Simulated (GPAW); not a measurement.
# Dielectric function and optical constants of NaF (Villiaumite)

Wanted: where NaF (Villiaumite) starts to absorb, how strongly, and its refractive index.

Calculated with GPAW 26.7.0; DFT, PBE, plane-wave PAW (GPAW data sets), scalar-relativistic, RPA, optical limit.

### 1. The structure

Symmetry: Fm-3m, No. 225, cubic system. The conventional cell has a = 4.640 Å, b = 4.640 Å, c = 4.640 Å, α = 90.00°, β = 90.00°, γ = 90.00°. Na has 6 F at 2.32 Å nearest. Nearest to F lie 6 Na at 2.32 Å. Farther neighbours and most contacts between anions are not listed.

Structure file:

```cif
data_structure
_symmetry_space_group_name_H-M 'Fm-3m'
_symmetry_Int_Tables_number 225
_cell_length_a 4.6400
_cell_length_b 4.6400
_cell_length_c 4.6400
_cell_angle_alpha 90.000
_cell_angle_beta 90.000
_cell_angle_gamma 90.000
_cell_volume 99.90
loop_
_atom_site_label
_atom_site_type_symbol
_atom_site_symmetry_multiplicity
_atom_site_Wyckoff_symbol
_atom_site_fract_x
_atom_site_fract_y
_atom_site_fract_z
_atom_site_occupancy
Na1 Na 4 a 0.00000 0.00000 0.00000 1
F1 F 4 b 0.50000 0.00000 0.00000 1
```

### 2. Dielectric function, RPA

Local fields let the induced charge screen the field inside the cell, which as a rule lowers ε, most along directions where the density is uneven.

Input file df.py:

```python
from gpaw.response.df import DielectricFunction

df = DielectricFunction('full.gpw', frequencies={'type': 'nonlinear', 'domega0': 0.03, 'omega2': 8},
                        ecut=50,
                        eta=0.15,
                        nbands=22,
                        txt='df.txt')
for direction in ['x', 'z']:
    df.get_dielectric_function(xc='RPA', direction=direction, filename=f'df_{direction}.csv')
```

Launch:

```console
$ OMP_NUM_THREADS=1 python df.py
```

Numbers of over 12 decimals in the logs are rounded to 6 here.

What it wrote:

```text
Using integrator: PointIntegrator
NonLinearFrequencyDescriptor(from 0.000 to 68.379 eV, 503 points)
Nonperiodic BCs:  [False False False]
Using integrator: PointIntegrator
NonLinearFrequencyDescriptor(from 0.000 to 68.379 eV, 503 points)
Nonperiodic BCs:  [False False False]

Calculating chi0 body with:
    Ground state adapter containing:
    Number of spins: 1
    Number of kpoints: 2197
    Number of irreducible kpoints: 84
    Number of completely occupied states: 7
    Number of partially occupied states: 7

    Linear response parametrization:
    q_c: [0.0, 0.0, 0.0]
    Number of frequency points: 503
    Planewave cutoff: 50.0
    Number of bands: 22
    Number of planewaves: 15
    Broadening (eta): 0.15

Integrating chi0 body.

Symmetries of q_c:
    Direct symmetries (Uq -> q): 48
    Indirect symmetries (TUq -> q): 0
In total 48 allowed symmetries.

84 groups of equivalent kpoints. 96.176604% reduction.

Integral kind: spectral function

Calculating chi0 optical extensions with:
    Ground state adapter containing:
    Number of spins: 1
    Number of kpoints: 2197
    Number of irreducible kpoints: 84
    Number of completely occupied states: 7
    Number of partially occupied states: 7

    Linear response parametrization:
    Number of frequency points: 503
    Planewave cutoff: 50.0
    Number of bands: 22
    Number of planewaves: 15
    Broadening (eta): 0.15
Integrating chi0 head and wings.

Symmetries of q_c:
    Direct symmetries (Uq -> q): 48
    Indirect symmetries (TUq -> q): 0
In total 48 allowed symmetries.

84 groups of equivalent kpoints. 96.176604% reduction.

Integral kind: spectral function wings
```

Wall time 5.2 s (1 thread of Arm Neoverse V2, shared host); peak memory 0.2 GiB.

Numbers from this step:

* electronic dielectric constant ε∞, mean over x, y and z (by symmetry where fewer were run): 1.760

Some rows of df_x.csv (energy; Re and Im without local fields; Re and Im with them):

```text
0.000000, 1.821976, -0.000000, 1.760479, -0.000000
0.429336, 1.822962, 0.000691, 1.761392, 0.000640
0.878195, 1.826129, 0.001432, 1.764322, 0.001326
1.347938, 1.831877, 0.002252, 1.769645, 0.002086
1.840057, 1.840766, 0.003190, 1.777882, 0.002958
2.356191, 1.853602, 0.004309, 1.789791, 0.004000
2.898142, 1.871591, 0.005712, 1.806509, 0.005314
3.467895, 1.896638, 0.007586, 1.829842, 0.007078
4.067647, 1.932006, 0.010320, 1.862905, 0.009668
4.699832, 1.984030, 0.014871, 1.911785, 0.014017
5.367152, 2.068006, 0.024588, 1.991307, 0.023404
6.072622, 2.243780, 0.068855, 2.160044, 0.066794
6.819608, 2.341766, 0.374270, 2.248459, 0.367000
7.611886, 2.235634, 0.683365, 2.133641, 0.665082
8.453705, 2.220474, 0.773169, 2.105879, 0.741922
9.349861, 2.139014, 0.811158, 2.011549, 0.764157
10.305790, 2.005528, 0.862559, 1.870221, 0.791731
11.327680, 1.645515, 1.089765, 1.541647, 0.977863
12.422601, 1.620245, 0.754205, 1.494692, 0.646545
13.598673, 2.224957, 1.381829, 2.042791, 0.988754
```

The Im ε, E ∥ x or z has structure finer than the step of the table below, so its rows give means over 0.5 eV, whole bins alone (the curve runs from 0 to 14.0 eV). Peaks (eV: height): 8.52: 0.822, 11.25: 1.01.

Values under the direct gap are tails of Lorentzian lines. The Im ε, E ∥ x or z by photon energy; means over each step:

```tsv
photon energy (eV)	Im ε, E ∥ x or z
0.5	7.5e-4
1.0	0.00152
1.5	0.00235
2.0	0.00327
2.5	0.00433
3.0	0.00561
3.5	0.00722
4.0	0.00936
4.5	0.0124
5.0	0.0174
5.5	0.0274
6.0	0.0631
6.5	0.264
7.0	0.472
7.5	0.557
8.0	0.602
8.5	0.694
9.0	0.635
9.5	0.786
10.0	0.701
10.5	0.863
11.0	0.881
11.5	0.904
12.0	0.739
12.5	0.641
13.0	0.611
13.5	0.904
```

Table of Re ε, E ∥ x or z by photon energy:

photon energy (eV), Re ε, E ∥ x or z and a bar from the least value:
```
      0.0       1.76 ##########
      0.5       1.76 ##########
      1.0       1.77 ###########
      1.5       1.77 ###########
      2.0       1.78 ###########
      2.5       1.79 ############
      3.0       1.81 ############
      3.5       1.83 #############
      4.0       1.86 ##############
      4.5       1.89 ###############
      5.0       1.94 #################
      5.5       2.01 ####################
      6.0       2.13 ########################
      6.5       2.30 ##############################
      7.0       2.25 ############################
      7.5       2.19 ##########################
      8.0       2.00 ###################
      8.5       2.04 ####################
      9.0       1.83 #############
      9.5       1.86 ##############
     10.0       1.82 #############
     10.5       1.81 ############
     11.0       1.73 #########
     11.5       1.47 
     12.0       1.47 
     12.5       1.51 #
     13.0       1.70 ########
     13.5       1.98 ##################
```

The loss function −Im 1/ε at q → 0, E ∥ x or z has structure finer than the step of the table below, so its rows give means over 0.5 eV, whole bins alone (the curve runs from 0 to 14.0 eV). Peaks (eV: height): 8.58: 0.192, 9.62: 0.218, 11.63: 0.316.

Values under the direct gap are tails of Lorentzian lines. Table of loss function −Im 1/ε at q → 0, E ∥ x or z by energy loss; means over each step:

```tsv
energy loss (eV)	loss function −Im 1/ε at q → 0, E ∥ x or z
0.5	2.4e-4
1.0	4.9e-4
1.5	7.5e-4
2.0	0.00103
2.5	0.00135
3.0	0.00171
3.5	0.00215
4.0	0.00271
4.5	0.00346
5.0	0.00461
5.5	0.00671
6.0	0.0136
6.5	0.0509
7.0	0.0939
7.5	0.115
8.0	0.139
8.5	0.158
9.0	0.161
9.5	0.193
10.0	0.184
10.5	0.218
11.0	0.239
11.5	0.302
12.0	0.278
12.5	0.240
13.0	0.190
13.5	0.191
```

The reflectivity at normal incidence, E ∥ x or z has structure finer than the step of the table below, so its rows give means over 0.25 eV, whole bins alone (the curve runs from 0 to 14.0 eV). Peaks (eV: height): 7.041: 4.57, 7.554: 4.54, 8.454: 4.65, 9.416: 4.51, 10.519: 4.43, 11.177: 4.58.

The reflectivity at normal incidence, E ∥ x or z by photon energy; means over each step:

```tsv
photon energy (eV)	reflectivity at normal incidence, E ∥ x or z (%)
0.25	1.97
0.50	1.98
0.75	1.98
1.00	1.99
1.25	2.00
1.50	2.02
1.75	2.03
2.00	2.05
2.25	2.08
2.50	2.10
2.75	2.13
3.00	2.17
3.25	2.21
3.50	2.25
3.75	2.31
4.00	2.36
4.25	2.43
4.50	2.51
4.75	2.60
5.00	2.71
5.25	2.84
5.50	3.00
5.75	3.22
6.00	3.52
6.25	3.96
6.50	4.32
6.75	4.21
7.00	4.46
7.25	3.92
7.50	4.37
7.75	4.05
8.00	3.86
8.25	3.79
8.50	4.41
8.75	3.67
9.00	3.43
9.25	3.96
9.50	4.25
9.75	3.47
10.00	3.55
10.25	3.99
10.50	4.32
10.75	3.95
11.00	3.91
11.25	4.40
11.50	3.82
11.75	3.02
12.00	2.97
12.25	2.60
12.50	2.52
12.75	2.50
13.00	2.84
13.25	3.51
13.50	4.66
13.75	6.70
```

The Im ε, E ∥ x or z has structure finer than the step of the table below, so its rows give means over 0.5 eV, whole bins alone (the curve runs from 0 to 14.0 eV). Peaks (eV: height): without local fields 8.52: 0.857, 11.25: 1.13; with local fields 8.52: 0.822, 11.25: 1.01.

Values under the direct gap are tails of Lorentzian lines. Im ε, E ∥ x or z against photon energy; means over each step:

```tsv
photon energy (eV)	without local fields	with local fields
0.5	8.1e-4	7.5e-4
1.0	0.00164	0.00152
1.5	0.00254	0.00235
2.0	0.00353	0.00327
2.5	0.00466	0.00433
3.0	0.00603	0.00561
3.5	0.00773	0.00722
4.0	0.00999	0.00936
4.5	0.0132	0.0124
5.0	0.0184	0.0174
5.5	0.0287	0.0274
6.0	0.0650	0.0631
6.5	0.269	0.264
7.0	0.482	0.472
7.5	0.571	0.557
8.0	0.622	0.602
8.5	0.723	0.694
9.0	0.667	0.635
9.5	0.835	0.786
10.0	0.756	0.701
10.5	0.943	0.863
11.0	0.978	0.881
11.5	1.01	0.904
12.0	0.842	0.739
12.5	0.752	0.641
13.0	0.762	0.611
13.5	1.23	0.904
```

Optical constants at common wavelengths, from n + ik = √ε:

```tsv
wavelength (nm)	n	k	R (%)	1/α
1064	1.33	0.001	2.0	126 µm
532	1.34	0.001	2.1	29 µm
450	1.34	0.002	2.1	19 µm
405	1.35	0.002	2.2	15 µm
308	1.36	0.003	2.4	7.1 µm
248	1.39	0.006	2.7	3.2 µm
193	1.52	0.071	4.3	215 nm
```

Below the direct gap, k and the depth come from the tails of the Lorentzian lines, not from transitions.

Rows near the edge hang on the gap, which this functional as a rule makes too small, and phonon-assisted absorption is left out.

### 3. What came out

- electronic dielectric constant ε∞, mean over x, y and z (by symmetry where fewer were run) (RPA): 1.76

What this shows: At this level (PBE, RPA) NaF has ε∞ = 1.76 and n = 1.33 at 1550 nm. Local fields change the static value along x from 1.82 to 1.76 (-3 %). Distinct maxima of Im ε, read by a parabola through the highest points, lie at 8.54 eV (0.83), 9.50 eV (0.87), 10.55 eV (0.92) and 11.24 eV (1.0). Excitons and phonon-assisted transitions are missing; PBE gaps are as a rule too small, which pulls the onset down and ε∞ up. The sum runs over mesh points, so small or evenly spaced maxima can still be ripples of the mesh. In this version of GPAW the matrix elements of the optical limit are incomplete, which can lower ε − 1 by up to a tenth where first-row anions or d states rule, and shift it by more in d metals.

[Machine, clock and banner lines and Python warnings are left out of the logs.]

[Logs are printed without paths, hosts, clocks, repeated set-up lines and the standing remarks that a program may print on its own settings, such as how far it seeks lower states.]

[Hosts, paths, dates, database ids (printed as entryN), source tags and the programs' standing remarks are cut or masked in the printed files.]
